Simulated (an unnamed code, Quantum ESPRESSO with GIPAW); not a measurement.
## K3ScF6: from the crystal structure to its NMR spectrum

Wanted: NMR shieldings and quadrupolar couplings for each site of K3ScF6.

Calculated with Quantum ESPRESSO with GIPAW 8.0dev (patched build); DFT, PBEsol, plane-wave PAW (pslibrary 1.0.0 recipes), scalar-relativistic, GIPAW; a patched development version of the program.

## Step 1: Starting point

Symmetry: Fm-3m, No. 225, cubic system. Conventional cell: a = 8.944 Å, b = 8.944 Å, c = 8.944 Å, α = 90.00°, β = 90.00°, γ = 90.00°. Sc has 6 F at 2.00 Å nearest. K has 6 F at 2.47 Å nearest. K has 12 F at 3.17 Å nearest. F has 1 Sc at 2.00 Å and 5 K at 2.47 to 3.17 Å nearest. Farther neighbours and most contacts between anions are not listed.

The cell is a computed entry of the Materials Project; it need not be the form that is stable at ambient conditions.

This structure had its atoms and cell relaxed beforehand (DFT, PBEsol, plane-wave PAW, default files (PAW set soft_2), scalar-relativistic, the unnamed code), starting from the database entry, since shieldings follow bond lengths closely.

## Step 2: Self-consistent run

GIPAW is a response on top of the ground state, so the wavefunctions come first. Their errors pass straight into the induced current, hence the tight threshold. No empty states are asked for: the response is solved without them. The mesh has a spacing of 0.41 Å⁻¹ at most. The PAW files were made with ld1.x from the pslibrary 1.0.0 recipes, with GIPAW reconstruction switched on (the recipe of F slightly mended, as the packaged one fails to give a sound file).

Contents of run_scf.py:

```python
from ase import Atoms
from ase.calculators.espresso import Espresso, EspressoProfile

atoms = Atoms(
    ['Sc', 'K', 'K', 'K', 'F', 'F', 'F', 'F', 'F', 'F'],
    cell=[
        [0.00000000, 4.47203054, 4.47203054],
        [4.47203054, -0.00000000, 4.47203054],
        [4.47203054, 4.47203054, -0.00000000],
    ],
    scaled_positions=[
        [-0.00000000, 0.00000000, 0.00000000],
        [0.50000000, 0.50000000, 0.50000000],
        [0.25000000, 0.25000000, 0.25000000],
        [0.75000000, 0.75000000, 0.75000000],
        [0.77610161, 0.77610161, 0.22389839],
        [0.77610161, 0.22389839, 0.77610161],
        [0.22389839, 0.77610161, 0.22389839],
        [0.22389839, 0.77610161, 0.77610161],
        [0.22389839, 0.22389839, 0.77610161],
        [0.77610161, 0.22389839, 0.22389839],
    ],
    pbc=True,
)
atoms.calc = Espresso(
    profile=EspressoProfile(command='mpirun -np 4 pw.x -nk 4', pseudo_dir='./'),
    pseudopotentials={
        'Sc': 'Sc.pbesol-spn-kjpaw_psl.1.0.0-gipaw.UPF',
        'K': 'K.pbesol-spn-kjpaw_psl.1.0.0-gipaw.UPF',
        'F': 'F.pbesol-n-kjpaw_psl.1.0.0-gipaw.UPF',
    },
    input_data={
        'control': {'calculation': 'scf', 'prefix': 'x', 'outdir': './tmp/'},
        'system': {'ecutwfc': 60, 'ecutrho': 410, 'nbnd': 40},
        'electrons': {'conv_thr': 1.0e-10, 'mixing_beta': 0.7, 'electron_maxstep': 100},
    },
    kpts=(3, 3, 3),
    koffset=(0, 0, 0),
)
print('energy', atoms.get_potential_energy(), 'eV')
```

ASE writes espresso.pwi from it and starts pw.x, whose log goes to espresso.pwo.

Contents of espresso.pwi:

```
&CONTROL
   calculation      = 'scf'
   outdir           = './tmp/'
   prefix           = 'x'
   pseudo_dir       = './'
/
&SYSTEM
   nbnd             = 40
   ecutwfc          = 60
   ecutrho          = 410
   ntyp             = 3
   nat              = 10
   ibrav            = 0
/
&ELECTRONS
   electron_maxstep = 100
   conv_thr         = 1e-10
   mixing_beta      = 0.7
/
&IONS
/
&CELL
/
&FCP
/
&RISM
/
ATOMIC_SPECIES
Sc 44.955908 Sc.pbesol-spn-kjpaw_psl.1.0.0-gipaw.UPF
K 39.0983 K.pbesol-spn-kjpaw_psl.1.0.0-gipaw.UPF
F 18.998403163 F.pbesol-n-kjpaw_psl.1.0.0-gipaw.UPF

K_POINTS automatic
3 3 3  0 0 0

CELL_PARAMETERS angstrom
0.00000000000000 4.47203054000000 4.47203054000000
4.47203054000000 -0.00000000000000 4.47203054000000
4.47203054000000 4.47203054000000 -0.00000000000000

ATOMIC_POSITIONS angstrom
Sc 0.0000000000 0.0000000000 0.0000000000  
K 4.4720305400 4.4720305400 4.4720305400  
K 2.2360152700 2.2360152700 2.2360152700  
K 6.7080458100 6.7080458100 6.7080458100  
F 4.4720305400 4.4720305400 6.9415002041  
F 4.4720305400 6.9415002041 4.4720305400  
F 4.4720305400 2.0025608759 4.4720305400  
F 6.9415002041 4.4720305400 4.4720305400  
F 4.4720305400 4.4720305400 2.0025608759  
F 2.0025608759 4.4720305400 4.4720305400
```

On the command line:

```
$ python run_scf.py
```

What it wrote:

```text
Warning: card &CELL ignored
Warning: card &FCP ignored
Warning: card &RISM ignored

     using ibrav=0 with symmetry is DISCOURAGED, use correct ibrav instead

     bravais-lattice index     =            0
     lattice parameter (alat)  =      11.9514  a.u.
     unit-cell volume          =    1207.0934 (a.u.)^3
     number of atoms/cell      =           10
     number of atomic types    =            3
     number of electrons       =        80.00
     number of Kohn-Sham states=           40
     kinetic-energy cutoff     =      60.0000  Ry
     charge density cutoff     =     410.0000  Ry
     scf convergence threshold =      1.0E-10
     mixing beta               =       0.7000
     number of iterations used =            8  plain     mixing
     Exchange-correlation= SLA-PW-PSX-PSC
                           (   1   4  10   8   0   0   0)
[...]
Sc               11.00    44.95591     Sc( 1.00)
     K                 9.00    39.09830     K ( 1.00)
     F                 7.00    18.99840     F ( 1.00)

     48 Sym. Ops., with inversion, found
[...]
number of k points=     4
[...]
Dense  grid:   169407 G-vectors     FFT dimensions: (  80,  80,  80)

     Smooth grid:    75745 G-vectors     FFT dimensions: (  60,  60,  60)

     Check: negative core charge=   -0.000004

     Initial potential from superposition of free atoms

     starting charge      79.9419, renormalised to      80.0000
     Starting wfcs are   58 randomized atomic wfcs

     Self-consistent Calculation

     iteration #  1     ecut=    60.00 Ry     beta= 0.70
     Davidson diagonalization with overlap
     ethr =  1.00E-02,  avg # of iterations =  1.0

     total energy              =    -842.60656754 Ry
     estimated scf accuracy    <       1.37665745 Ry

     iteration #  2     ecut=    60.00 Ry     beta= 0.70
     Davidson diagonalization with overlap
     ethr =  1.72E-03,  avg # of iterations =  5.0

     total energy              =    -842.90165338 Ry
     estimated scf accuracy    <       2.08973091 Ry

     iteration #  3     ecut=    60.00 Ry     beta= 0.70
     Davidson diagonalization with overlap
     ethr =  1.72E-03,  avg # of iterations =  5.0

     total energy              =    -843.30595296 Ry
     estimated scf accuracy    <       0.01511482 Ry

[...]
total energy              =    -843.31334246 Ry
[...]
iteration # 10     ecut=    60.00 Ry     beta= 0.70
     Davidson diagonalization with overlap
     ethr =  2.03E-12,  avg # of iterations =  4.5

     total energy              =    -843.31334246 Ry
     estimated scf accuracy    <          6.5E-10 Ry

     iteration # 11     ecut=    60.00 Ry     beta= 0.70
     Davidson diagonalization with overlap
     ethr =  8.17E-13,  avg # of iterations =  2.8

     End of self-consistent calculation
     [one-electron energies left out]

!    total energy              =    -843.31334246 Ry
     total all-electron energy =     -6331.231174 Ry
     estimated scf accuracy    <          9.1E-11 Ry

     The total energy is the sum of the following terms:
     one-electron contribution =    -290.16398403 Ry
     hartree contribution      =     184.03643418 Ry
     xc contribution           =    -107.81065712 Ry
     ewald contribution        =    -344.76654249 Ry
     one-center paw contrib.   =    -284.60859301 Ry

     convergence has been achieved in  11 iterations
[...]
JOB DONE.
```

The job ended after 25 s (4 MPI ranks of Arm Neoverse V2, shared host; peak memory 1.2 GiB; 96 s of CPU time).

It converged in 11 cycles to an estimated accuracy of 9e-11 Ry, on 4 irreducible k-points.

(Continued in part 2 of 2.)

[Banner, clock, file and message-heading lines were taken out of the pw.x and gipaw.x logs.]

[Logs are printed without paths, hosts, clocks, repeated set-up lines and the standing remarks that a program may print on its own settings, such as how far it seeks lower states.]

[Hosts, paths, dates, database ids (printed as entryN), source tags and the programs' standing remarks are cut or masked in the printed files.]

[Where no reference line passes its bar on scatter, no shift is given, so a measured shift of this compound may stand uncompared.]
